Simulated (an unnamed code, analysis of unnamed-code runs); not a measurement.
# Charge state −1 of Zn_B in BP (F-43m), part 2 of 2

Aim: the structure, spin and electronic states of Zn_B in BP (F-43m) with charge −1. The model is a cell of 64 host atoms with 1 B taken out and 1 Zn put in.

unnamed code; plane-wave PAW DFT, LDA; relaxation and single points of a defect supercell at fixed charge in a uniform background.

So far: Set-up; Geometry, LDA.

## (3) Single point on the relaxed structure

Level of this step: plane-wave PAW DFT, LDA; single point of a charged defect supercell on the structure relaxed with LDA (unnamed code).

Defect states can disperse in a cell of this size, so the energy is taken again at a 2×2×2 shifted mesh, on the relaxed structure. This run also reports how far each state near the gap is spread.

The sampling is now a 2×2×2 shifted mesh.

Input file qm1.point/input.yaml:

```yaml
crystal:
  checkpoint: "../qm1.relax_smeared.run"
  host: checkpoint
total_charge: -1
basis:
  ecutwfc: 420
  xc_grid: 2
hamiltonian:
  xc: lda
kpoints:
  mp_grid: { grid: [2, 2, 2], shift: [0.5, 0.5, 0.5] }
scf:
  occupations: { method: fermi_dirac, width: 0.01 }
  max_iter: 80
output:
  forces: true
  eigenvalues: true
  charged_corrections:
    epsilon: 9.3
    static_epsilon: 9.45
    defect_position: [0.5, 0.5, 0.5]
  eigenstates: { localisation: true }
  populations: true
  band_densities: [{ bands: [v1, v1] }, { bands: [c1, c1] }]
  write_density: true
  write_potential: true
  volumetric_format: npy
  elf: true
checkpoint:
  write: "../qm1.point.run"
  compress: false
  write_wavefunctions: false
  write_every: 100000
```

Started as:

```bash
$ dft run input.yaml --threads 4 --pin off --max-ram 8478MiB --backend cpu --events-out ev --progress --plain --runs-dir out
```

Numbers of over 12 decimals in the logs are rounded to 6 here.

The log of the run:

```text
[...]
crystal.checkpoint: the structure is that of <dir>, a `relax` run, at its step 5: its result, under lda at a charge of -1 e; 64 atoms read, 0 with a starting moment; no density is read with it (checkpoint.read); crystal.structure_sha256 for this input is
[...]
Crystal: 64 atoms, lattice volume = 724.303 Å³
Basis set: ecut = 420 eV, 14147 PW (Γ), exchange–correlation on 128×128×128 points (8 copies of the dense FFT grid, shifted against one another)
Bands: 197, of which v1, the nominal top of the filled ones, is band 133 counted from 1 (132 counted from 0)
Symmetry: 1 space group operations
[...]
k-points: 4 of 8 (time reversal used)
[...]
SCF iter   1: F=—  HF=-31136.295791 eV  |F-HF|=—  |Δ(HF+E_count)|=         —  Δρ=7.63e-3  dr2=3.67e-1  ethr=1.77e-3  ⟨swp⟩=8.0  Hψ=3944  notcnv=0  defer=86
[...]
SCF iter   8: F=-31136.192359 eV  HF=-31136.192359 eV  |F-HF|=1.17e-8  |Δ(HF+E_count)|=   8.28e-8  Δρ=1.76e-6  dr2=2.53e-8  ethr=3.76e-11  ⟨swp⟩=18.0  Hψ=7183  notcnv=0
SCF 1 converged in 8 iterations: F = -31136.192359 eV  dr2 = 2.53e-8
[...]
SCF converged after 8 iterations
Free energy (F): -31136.192359 eV
[...]
Internal energy: -31136.192359 eV  (E = F + TS)
E sigma→0 (E₀):  -31136.192359 eV
Fermi energy:    10.415439 eV
[...]
--- Forces (eV/Å), atoms counted from 1 ---
  atom   1  B     -0.00135900    -0.00080070    -0.00068720
  atom   2  B      0.00845463     0.02197461    -0.02072461
  [... 5 atoms left out ...]
  atom   8  P      0.10338176     0.10566894    -0.10524520
  [... 22 atoms left out ...]
  atom  31  P      0.11106413    -0.10988486     0.10624998
  [... 14 atoms left out ...]
  atom  46  P     -0.10633701    -0.10711061    -0.10887290
  [... 3 atoms left out ...]
  atom  50  B     -0.05086869     0.02275560     0.02525658
  atom  51  B     -0.01818281     0.02389569     0.04989455
  [... 1 atom left out ...]
  atom  53  P     -0.10970152     0.10554220     0.10666657
  [... 3 atoms left out ...]
  atom  57  Zn    -0.00119390     0.00055229     0.00132756
  atom  58  B      0.05145998    -0.02580928     0.02264137
  atom  59  B     -0.02149726    -0.02463784    -0.04841579
  atom  60  B     -0.02296041     0.05073198     0.02214493
  [... 4 atoms left out ...]
  max |Σ_I F_I| component: 2.15e-6 eV/Å
--- Charged-cell corrections in eV (Makov–Payne, q = -1.000 e, ε = 9.300 of the electrons, 9.450 with the ions) ---
[...]
E_corr1          = +0.244589  (monopole, q²α_M/2εL)
  F Makov-Payne    = n/a  (the rows are of the electrons' constant alone; dft place-levels tells what screens the charge)
[...]
--- Band table (eV) ---
[...]
[... further k-points left out ...]
--- Löwdin populations: 64 sites ---
  site symbol       q [e]
     0      B      3.7164
     1      B      3.7157
  [... 5 atoms left out ...]
     7      P      4.7567
  [... 22 atoms left out ...]
    30      P      4.7566
  [... 14 atoms left out ...]
    45      P      4.7567
  [... 3 atoms left out ...]
    49      B      3.7244
    50      B      3.7244
  [... 1 atom left out ...]
    52      P      4.7566
  [... 3 atoms left out ...]
    56     Zn     10.6719
    57      B      3.7243
    58      B      3.7243
    59      B      3.7244
  [... 4 atoms left out ...]
  spilling = 0.008720 (of n_electrons = 266.000000)
--- Band densities, each state counted as filled ---
  window                                       electrons  max residual (eV)  cut levels
  bands: [v1, v1]                               2.000000             3.1e-9           4
  bands: [c1, c1]                               2.000000             1.9e-4           4
```

It took 16 s on 4 threads of Intel Xeon 6975P-C (Granite Rapids), shared host; peak memory 2.8 GiB.

In the SCF lines HF is the Harris–Foulkes energy and dr2 the Hartree energy of the density residual, in eV; the loop may stop once dr2 is under the threshold and the program's other checks hold. Hψ counts applications of the Hamiltonian.

Under LDA at a 2×2×2 shifted mesh the largest force component on this structure is 0.11 eV/Å, so it isn't at rest in these settings.

From eigenstates.tsv, first k-point; energies on the run's zero. The participation number counts the atoms that a state is spread over, of 64; bands count from 0.

| spin | band | energy (eV) | occupation | participation | largest share on | share |
| --- | --- | --- | --- | --- | --- | --- |
| both | 127 | 8.410 | 2.00 | 54.8 | B9 | 0.02 |
| both | 128 | 8.825 | 2.00 | 48.1 | P31 | 0.05 |
| both | 129 | 8.825 | 2.00 | 48.1 | P46 | 0.05 |
| both | 130 | 8.844 | 2.00 | 11.4 | P8 | 0.23 |
| both | 131 | 9.608 | 2.00 | 21.0 | P53 | 0.14 |
| both | 132 | 9.609 | 2.00 | 21.0 | P46 | 0.13 |
| both | 133 | 11.223 | 0.00 | 59.6 | B3 | 0.03 |
| both | 134 | 11.223 | 0.00 | 59.6 | B4 | 0.02 |
| both | 135 | 11.246 | 0.00 | 61.0 | P64 | 0.03 |
| both | 136 | 11.768 | 0.00 | 61.5 | P62 | 0.02 |
| both | 137 | 11.768 | 0.00 | 61.5 | P61 | 0.02 |

Under LDA at the first k-point of a 2×2×2 shifted mesh, the highest filled state is spread over 21 of 64 atoms, and the lowest empty one, 1.61 eV above it, is spread over 60 of 64 atoms.

Valence electrons by atom (Löwdin), nearest atoms first, with the excess over far atoms of the same element, which can also hold differences between inequivalent host sites (the log counts sites from 0):

| atom | distance from the centre (Å) | electrons | excess |
| --- | --- | --- | --- |
| Zn57 | 0.01 | 10.672 | - |
| P53 | 2.15 | 4.757 | 0.528 |
| P31 | 2.15 | 4.757 | 0.528 |
| P46 | 2.15 | 4.757 | 0.528 |
| P8 | 2.16 | 4.757 | 0.528 |
| B60 | 3.22 | 3.724 | -0.001 |
| B59 | 3.22 | 3.724 | -0.001 |
| B58 | 3.22 | 3.724 | -0.001 |

Smooth density of the highest filled band in the ac plane at fractional y = 0.500, through the centre, with atoms of B and Zn within 0.45 Å of it.

Ten steps, logarithmic in the rise over the least value, from '_' (0.00 Å⁻³) to '@' (0.13 Å⁻³), each cell a mean:
```
++++==::____________..........____________..--==++
====--........______..______..________......::--==
--::::::----::......__________........::--::::::::
....::--====--......__________......::======::....
____::--++++==::::..__________..::::--++++==--..__
____..--====--==--..____________::==----==--::..__
____....::::==++--......::::....::==++--::::..____
______....::----::::------------::::----::....____
______..........::==++++++++++++--::..........____
....__________..--++++++++++++++==::..________....
....__________::==++++++##**++++==--..__________..
..____________::==++++##@@@@++++==--..__________..
....__________::==++++**%%%%++++==--..__________..
....__________::==++++++++++++++==--..________....
______..........--==++++++++++++==::..........____
______....::::::::--============::::::::......____
______....::====--..::::::::::..::--==--::....____
____..::------==--..____....____::====----::..____
____::--==++----::..__________..::----==++==::..__
____::--==++==::....__________......::==++==--..__
::....--==--::......__________......::--==--::..::
==--::..::::....____________________..::::::::----
++==--::..__________....__....____________..::==++
==++==::____________..........____________..--==++
```
Columns run along a (9.0 Å), rows up along c (9.0 Å). Atoms in or near the plane, at fractional coordinates: B at (0.00, 0.00), B at (0.25, 0.25), B at (0.00, 0.50), B at (0.25, 0.75), B at (0.50, 0.00), B at (0.75, 0.25), Zn at (0.50, 0.50), B at (0.75, 0.75).

Smooth density of the lowest empty band in the ac plane at fractional y = 0.500, through the centre, with atoms of B and Zn within 0.45 Å of it.

Values in units of 1e-2 Å⁻³, 13 rows by 16 columns, each cell a mean:
```
0.2 0.2 0.4 0.5 0.5 0.4 0.2 0.1 0.1 0.1 0.3 0.4 0.5 0.5 0.3 0.2
0.4 0.2 0.2 0.3 0.3 0.2 0.2 0.3 0.3 0.2 0.2 0.3 0.3 0.2 0.2 0.4
0.6 0.4 0.3 0.5 0.4 0.2 0.3 0.4 0.4 0.3 0.2 0.3 0.5 0.4 0.3 0.5
0.5 0.4 0.3 0.4 0.3 0.2 0.2 0.3 0.3 0.2 0.2 0.3 0.4 0.3 0.3 0.5
0.3 0.2 0.2 0.2 0.2 0.1 0.1 0.1 0.1 0.1 0.1 0.2 0.2 0.2 0.2 0.3
0.1 0.2 0.3 0.4 0.3 0.1 0.0 0.1 0.2 0.0 0.1 0.2 0.3 0.4 0.2 0.1
0.1 0.2 0.4 0.4 0.3 0.2 0.0 0.6 1.1 0.1 0.1 0.3 0.4 0.4 0.3 0.1
0.1 0.2 0.3 0.3 0.2 0.1 0.0 0.0 0.1 0.0 0.1 0.2 0.3 0.3 0.2 0.1
0.4 0.3 0.2 0.2 0.2 0.1 0.1 0.1 0.1 0.1 0.1 0.2 0.2 0.2 0.2 0.4
0.5 0.4 0.4 0.4 0.3 0.2 0.2 0.3 0.3 0.3 0.2 0.3 0.4 0.4 0.4 0.5
0.5 0.4 0.2 0.4 0.4 0.2 0.3 0.4 0.4 0.3 0.2 0.3 0.5 0.3 0.3 0.5
0.3 0.2 0.2 0.3 0.4 0.2 0.2 0.3 0.3 0.2 0.2 0.3 0.4 0.3 0.2 0.3
0.1 0.3 0.5 0.6 0.5 0.4 0.2 0.1 0.1 0.1 0.3 0.5 0.5 0.5 0.3 0.2
```
Columns run along a (9.0 Å), rows up along c (9.0 Å). Atoms in or near the plane, at fractional coordinates: B at (0.00, 0.00), B at (0.25, 0.25), B at (0.00, 0.50), B at (0.25, 0.75), B at (0.50, 0.00), B at (0.75, 0.25), Zn at (0.50, 0.50), B at (0.75, 0.75).

Valence density in the ac plane at fractional y = 0.500, through the centre, with atoms of B and Zn within 0.45 Å of it. It is the smooth field of the valence electrons, not physical close to the nuclei.

Ten steps, logarithmic in the rise over the least value, from '_' (0 e/Å³) to '@' (25 e/Å³), each cell a mean:
```
::::::..__________..::::::::::..____________..::::
::::::....________....::::::::....________....::::
..................................................
____....::::::::......______......::::::::......__
______..::::::::::..__________....::::::::::..____
______..::::::::::..__________....::::::::::..____
______..::::::::::..____________..::::::::....____
____....::::::::....__________....::::::::....____
..................................................
::::......________....::::::......______........::
::::::..__________..::==****--..__________....::::
::::::..__________..::##@@@@==..____________..::::
::::::..__________..::**%%%%==..____________..::::
::::....__________....--==--::....________....::::
..................................................
____......::..........________..................__
______..::::::::::..__________....::::::::....____
______..::::::::::..____________..::::::::::..____
______..::::::::::..__________....::::::::::..____
____....::::::::::....________....::::::::....____
..................................................
::::......______......::::::........____........::
::::::..__________..::::::::::....________....::::
::::::..__________..::::::::::..____________..::::
```
Columns run along a (9.0 Å), rows up along c (9.0 Å). Atoms in or near the plane, at fractional coordinates: B at (0.00, 0.00), B at (0.25, 0.25), B at (0.00, 0.50), B at (0.25, 0.75), B at (0.50, 0.00), B at (0.75, 0.25), Zn at (0.50, 0.50), B at (0.75, 0.75).

From the caveats of place-levels on the LDA run of this state at a 2×2×2 shifted mesh, each cut to its opening words:

- charge −1: it parts from the run at its places by a charge that spreads by about 2.4 Å along one vector (1.6 Å or more is wide), by its potential at epsilon 9.3, taken [...]
- charge −1: its alignment with the host at atomic sites is doubtful: the mean over the far sites moves by -0.1047 eV from their farther parts to their nearer, more than [...]

## (4) Results

| Quantity | Value |
| --- | --- |
| charge | −1 |
| total moment | none, the run has no spin polarisation |
| energy gained in the first finished relaxation of this state as set up | 4.41 eV, from the randomly displaced start |
| largest displacement from the ideal sites | 0.21 Å |
| neighbours of Zn57 | P 2.15, P 2.15, P 2.15, P 2.15, B 3.23, B 3.23, B 3.23, B 3.23, B 3.23, B 3.23, B 3.23, B 3.23, B 3.23, B 3.23 Å |
| move of Zn57 off its site | 0.00 Å |
| highest filled state at the first k-point | spread over 21 of 64 atoms |
| lowest empty state at the first k-point | 1.61 eV above it, spread over 60 of 64 atoms |

What this shows: At charge −1 the cell relaxes by 4.41 eV from its start (a figure that depends in part on that start) in its first finished relaxation; after the last one (LDA) atoms stand up to 0.21 Å from the ideal sites; at the first k-point the highest filled state is spread over 21 of 64 atoms and the lowest empty one lies 1.61 eV above it. place-levels (LDA) holds charge −1 at 0 μB (lowest) and 2 μB (1.61 eV over the lowest), and puts (0/−1) at 0.15 eV above the valence top, with a gap of 1.14 eV. The energy fell by 4.406 eV from the randomly displaced start; against the sites as typed, P31 ends farthest off, by 0.21 Å, once the mean shift is taken out. Against a neutral run at the same places, place-levels reads the difference in charge as wide (2.42 Å where it is widest against the cell, wide from 1.56 Å); the carrier so read can be that of either run. What this leaves open: the images are only 9.0 Å apart; LDA makes the gap too small and tends to spread out bound carriers; force components of up to 0.11 eV/Å remain in a run at the final settings.

[Logs are printed without paths, hosts, clocks, repeated set-up lines and the standing remarks that a program may print on its own settings, such as how far it seeks lower states.]

[Hosts, paths, dates, database ids (printed as entryN), source tags and the programs' standing remarks are cut or masked in the printed files.]

[A defect's name tells the site on which it was built; relaxed atoms can leave that site.]

[For some hosts the program warned that the k-mesh of the response run may be too coarse for force constants and the static dielectric constant; such warnings are not shown here.]
